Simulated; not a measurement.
# Magnetic state of YCoC from several starts

Wanted: the moments of YCoC and the energy of each order that was tried.

Main program and level: unnamed code; PBE; plane-wave spin-polarised DFT, collinear, default PAW files, self-consistent single point.

Most raw output is cut from this account.

## 1. The starting structure

Symmetry: P4/mmm, No. 123, tetragonal system. Conventional cell: a = 3.568 Å, b = 3.568 Å, c = 3.619 Å, α = 90.00°, β = 90.00°, γ = 90.00°. Nearest to Y lie 4 C at 2.52 Å. Nearest to Co lie 2 C at 1.81 Å. C has 2 Co at 1.81 Å and 4 Y at 2.52 Å nearest. Farther neighbours are not listed.

## 2. Order 1, typed as ferro +

The first start has every moment pointing the same way.

File input.yaml:

```yaml
crystal:
  lattice:
    - [3.567933, 0.0, 0.0]
    - [0.0, 3.567933, 0.0]
    - [0.0, 0.0, 3.619114]
  atoms:
    - { symbol: "Y", position: [0.0, 0.0, 0.0] }
    - { symbol: Co, position: [0.5, 0.5, 0.5], spin: 2.0 }
    - { symbol: C, position: [0.5, 0.5, 0.0] }
magnetization:
  spin_polarized: true
kpoints:
  mp_grid: { grid: [10, 10, 10] }
hamiltonian:
  xc: pbe
scf:
  occupations: { method: fermi_dirac, width: 0.1 }
  lower_state_search: "off"
checkpoint:
  write: ground.run
  compress: false
  write_wavefunctions: false
  write_every: 100000
```

Started as:

```console
> dft run input.yaml --threads 2 --pin off --max-ram 5120MiB --backend cpu --events-out ev --progress --plain --runs-dir out
```

It took 20 s on 2 threads of Arm Neoverse V2, shared host; peak memory 0.44 GiB; 38 s of CPU time.

Site moment by atom:

```tsv
atom	site moment (μB)
Y1	-0.0002
Co2	0.0044
C3	0.0000
```

The run ends non-magnetic by the rule used here (no moment over 0.15 μB; the largest is 0.004).

## 3. Run 2 (antiferro q=(1/2,1/2,1/2) +−)

Wavevectors q are in fractions of the reciprocal vectors of the first cell as typed.

Now an order with opposed moments, at the same cutoff and smearing.

This order needs a doubled cell of 6 atoms.

input.yaml, the sections that differ from step 2:

```yaml
crystal:
  lattice:
    - [7.135866, 0.0, 0.0]
    - [3.567933, 3.567933, 0.0]
    - [3.567933, 0.0, 3.619114]
  atoms:
    - { symbol: "Y", position: [0.0, 0.0, 0.0] }
    - { symbol: "Y", position: [0.5, 0.0, 0.0] }
    - { symbol: Co, position: [0.75, 0.5, 0.5], spin: 2.0 }
    - { symbol: Co, position: [0.25, 0.5, 0.5], spin: -2.0 }
    - { symbol: C, position: [0.0, 0.5, 0.0] }
    - { symbol: C, position: [0.5, 0.5, 0.0] }
kpoints:
  mp_grid: { grid: [5, 10, 10] }
# magnetization, hamiltonian, scf, checkpoint: as in step 2
```

Wall time 12 s (2 threads); peak memory 0.57 GiB.

Site moment by atom:

```tsv
atom	site moment (μB)
Y1	0.000
Y2	0.000
Co3	0.602
Co4	-0.602
C5	0.000
C6	0.000
```

The run ends antiferromagnetic, with moments up to 0.602 μB, 2.27 meV an atom below the first run in free energy.

## 4. Run 3 (antiferro q=(0,1/2,1/2) +−)

A self-consistent run from these starting moments shows which magnetic state they lead to.

The cell is doubled to 6 atoms to hold this order.

This run holds the same structure in another cell (a 7.136 → 3.568 Å, b 5.046 → 7.136 Å, α 60.2 → 45.4°, β 45.4 → 90.0°, γ 45.0 → 90.0°).

input.yaml, the sections that differ from step 3:

```yaml
crystal:
  lattice:
    - [3.567933, 0.0, 0.0]
    - [0.0, 7.135866, 0.0]
    - [0.0, 3.567933, 3.619114]
  atoms:
    - { symbol: "Y", position: [0.0, 0.0, 0.0] }
    - { symbol: "Y", position: [0.0, 0.5, 0.0] }
    - { symbol: Co, position: [0.5, 0.0, 0.5], spin: 2.0 }
    - { symbol: Co, position: [0.5, 0.5, 0.5], spin: -2.0 }
    - { symbol: C, position: [0.5, 0.25, 0.0] }
    - { symbol: C, position: [0.5, 0.75, 0.0] }
kpoints:
  mp_grid: { grid: [10, 5, 10] }
# magnetization, hamiltonian, scf, checkpoint: as in step 3
```

Run time: 20 s. Hardware: 2 threads; peak memory 0.71 GiB.

Site moment by atom:

```tsv
atom	site moment (μB)
Y1	0.000
Y2	0.000
Co3	0.510
Co4	-0.510
C5	0.000
C6	0.000
```

The run ends antiferromagnetic, with moments up to 0.510 μB, 1.14 meV an atom below the first run in free energy.

## 5. Order 4, typed as antiferro q=(0,0,1/2) +−

The cell is doubled to 6 atoms to hold this order.

This run holds the same structure in another cell (b 7.136 → 3.568 Å, c 5.082 → 7.238 Å, α 45.4 → 90.0°).

input.yaml, the sections that differ from step 4:

```yaml
crystal:
  lattice:
    - [3.567933, 0.0, 0.0]
    - [0.0, 3.567933, 0.0]
    - [0.0, 0.0, 7.238228]
  atoms:
    - { symbol: "Y", position: [0.0, 0.0, 0.0] }
    - { symbol: "Y", position: [0.0, 0.0, 0.5] }
    - { symbol: Co, position: [0.5, 0.5, 0.25], spin: 2.0 }
    - { symbol: Co, position: [0.5, 0.5, 0.75], spin: -2.0 }
    - { symbol: C, position: [0.5, 0.5, 0.0] }
    - { symbol: C, position: [0.5, 0.5, 0.5] }
kpoints:
  mp_grid: { grid: [10, 10, 5] }
# magnetization, hamiltonian, scf, checkpoint: as in step 4
```

Run time: 11 s. Hardware: 2 threads; peak memory 0.56 GiB; 22 s of CPU time.

The run ends antiferromagnetic, with moments up to 0.496 μB, 1.20 meV an atom below the first run in free energy.

## 6. Run 5 (antiferro q=(1/2,1/2,0) +−)

The cell is doubled to 6 atoms to hold this order.

This run holds the same structure in another cell (a 3.568 → 7.136 Å, b 3.568 → 5.046 Å, c 7.238 → 3.619 Å, γ 90.0 → 45.0°).

input.yaml, the sections that differ from step 5:

```yaml
crystal:
  lattice:
    - [7.135866, 0.0, 0.0]
    - [3.567933, 3.567933, 0.0]
    - [0.0, 0.0, 3.619114]
  atoms:
    - { symbol: "Y", position: [0.0, 0.0, 0.0] }
    - { symbol: "Y", position: [0.5, 0.0, 0.0] }
    - { symbol: Co, position: [0.0, 0.5, 0.5], spin: 2.0 }
    - { symbol: Co, position: [0.5, 0.5, 0.5], spin: -2.0 }
    - { symbol: C, position: [0.0, 0.5, 0.0] }
    - { symbol: C, position: [0.5, 0.5, 0.0] }
kpoints:
  mp_grid: { grid: [5, 10, 10] }
# magnetization, hamiltonian, scf, checkpoint: as in step 5
```

It took 14 s on 2 threads; peak memory 0.59 GiB; 27 s of CPU time.

The run ends non-magnetic by the rule used here (no moment over 0.15 μB; the largest is 0.000).

## 7. Order 6, typed as antiferro q=(0,1/2,0) +−

The cell is doubled to 6 atoms to hold this order.

This run holds the same structure in another cell (a 7.136 → 3.568 Å, b 5.046 → 7.136 Å, γ 45.0 → 90.0°).

input.yaml, the sections that differ from step 6:

```yaml
crystal:
  lattice:
    - [3.567933, 0.0, 0.0]
    - [0.0, 7.135866, 0.0]
    - [0.0, 0.0, 3.619114]
  atoms:
    - { symbol: "Y", position: [0.0, 0.0, 0.0] }
    - { symbol: "Y", position: [0.0, 0.5, 0.0] }
    - { symbol: Co, position: [0.5, 0.25, 0.5], spin: 2.0 }
    - { symbol: Co, position: [0.5, 0.75, 0.5], spin: -2.0 }
    - { symbol: C, position: [0.5, 0.25, 0.0] }
    - { symbol: C, position: [0.5, 0.75, 0.0] }
kpoints:
  mp_grid: { grid: [10, 5, 10] }
# magnetization, hamiltonian, scf, checkpoint: as in step 6
```

The job ended after 21 s (2 threads; peak memory 0.7 GiB; 42 s of CPU time).

The run ends non-magnetic by the rule used here (no moment over 0.15 μB; the largest is 0.000).

## 8. The states side by side

Lowest of the starts tried; no proof of the ground state; «order kept» is no where a typed moment turned over or fell under 0.15 μB. Ranking, by row:

```tsv
typed order	final state	order kept	energy over the lowest (meV an atom)	energy (meV a magnetic atom)	largest moment (μB)	net moment (μB a cell)	atoms
antiferro q=(1/2,1/2,1/2) +-	antiferromagnetic	yes	0	0	0.602	0	6
antiferro q=(0,0,1/2) +-	antiferromagnetic	yes	1.065	3.196	0.496	0	6
antiferro q=(0,1/2,1/2) +-	antiferromagnetic	yes	1.121	3.364	0.51	0	6
antiferro q=(1/2,1/2,0) +-	non-magnetic	no	2.264	6.791	0	0	6
antiferro q=(0,1/2,0) +-	non-magnetic	no	2.265	6.796	0	0	6
ferro +	non-magnetic	no	2.265	6.796	0.004	0.004	3
```

## 9. Do the couplings give these energies?

Couplings from a run on the lowest state (constrained moments), the nearest shells, then any above a tenth of the largest J:

```tsv
pair	distance (Å)	mean J (meV)	range within the shell (meV)
Co–Co	3.57	3.18	0
Co–Co	3.62	-9.38	0
Co–Co	5.05	0.0217	0
Co–Co	5.08	1.59	0
Co–Co	6.21	-0.101	0
Co–Co	7.14	0.0809	0
Co–Co	7.24	1.93	0
Co–Co	7.98	-0.0115	0
```

With E = −Σ J e·e over ordered pairs, summed pair by pair out to 11.85 Å, the orders cost (meV a magnetic atom):

```tsv
typed order	self-consistent	from the couplings
antiferro q=(1/2,1/2,1/2) +-	0.0	0.0
antiferro q=(0,0,1/2) +-	3.2	5.7
antiferro q=(0,1/2,1/2) +-	3.4	4.8
```

## 10. What came out

* lowest state found: antiferromagnetic (typed antiferro q=(1/2,1/2,1/2) +−)
* largest site moment in that state: 0.602 μB
* net moment a cell in that state: 0 μB
* next state: antiferromagnetic, 3.20 meV a magnetic atom higher

In words: Of the runs that finished, the antiferromagnetic state from the start «antiferro q=(1/2,1/2,1/2) +−» lies lowest, with moments up to 0.602 μB, 3.2 meV a magnetic atom below the next, another antiferromagnetic state. 3 of 6 starts lost or turned typed moments, so their energies belong to the state reached, not the one typed. The couplings rank the orders otherwise than the self-consistent runs; why was not tested. These are free energies at a smearing of 0.1 eV; extrapolated to zero width the step to the next state is 8.07 meV a magnetic atom.

**Limits.** Only free energies at a smearing of 0.1 eV are compared; with states at the Fermi level the differences shift at zero width. Only 4 distinct collinear end states were compared; further patterns, canted and longer-period orders are not in the ranking. The cell is a computed entry of a database, at its computed volume; whether it is the phase that this substance takes at low temperature was not checked, so the results belong to this structure alone. The program's own search for lower states was off in the run that this rests on.

[Logs and program files are shortened in this print: banners, set-up blocks, solver, clock and traceback lines can be left out without a mark of their own.]

[Logs are printed without paths, hosts, clocks, repeated set-up lines and the standing remarks that a program may print on its own settings, such as how far it seeks lower states.]

[Hosts, paths, dates, database ids (printed as entryN), source tags and the programs' standing remarks are cut or masked in the printed files.]

[Where a cell is said to come from a database of computed structures, the database is the Materials Project.]
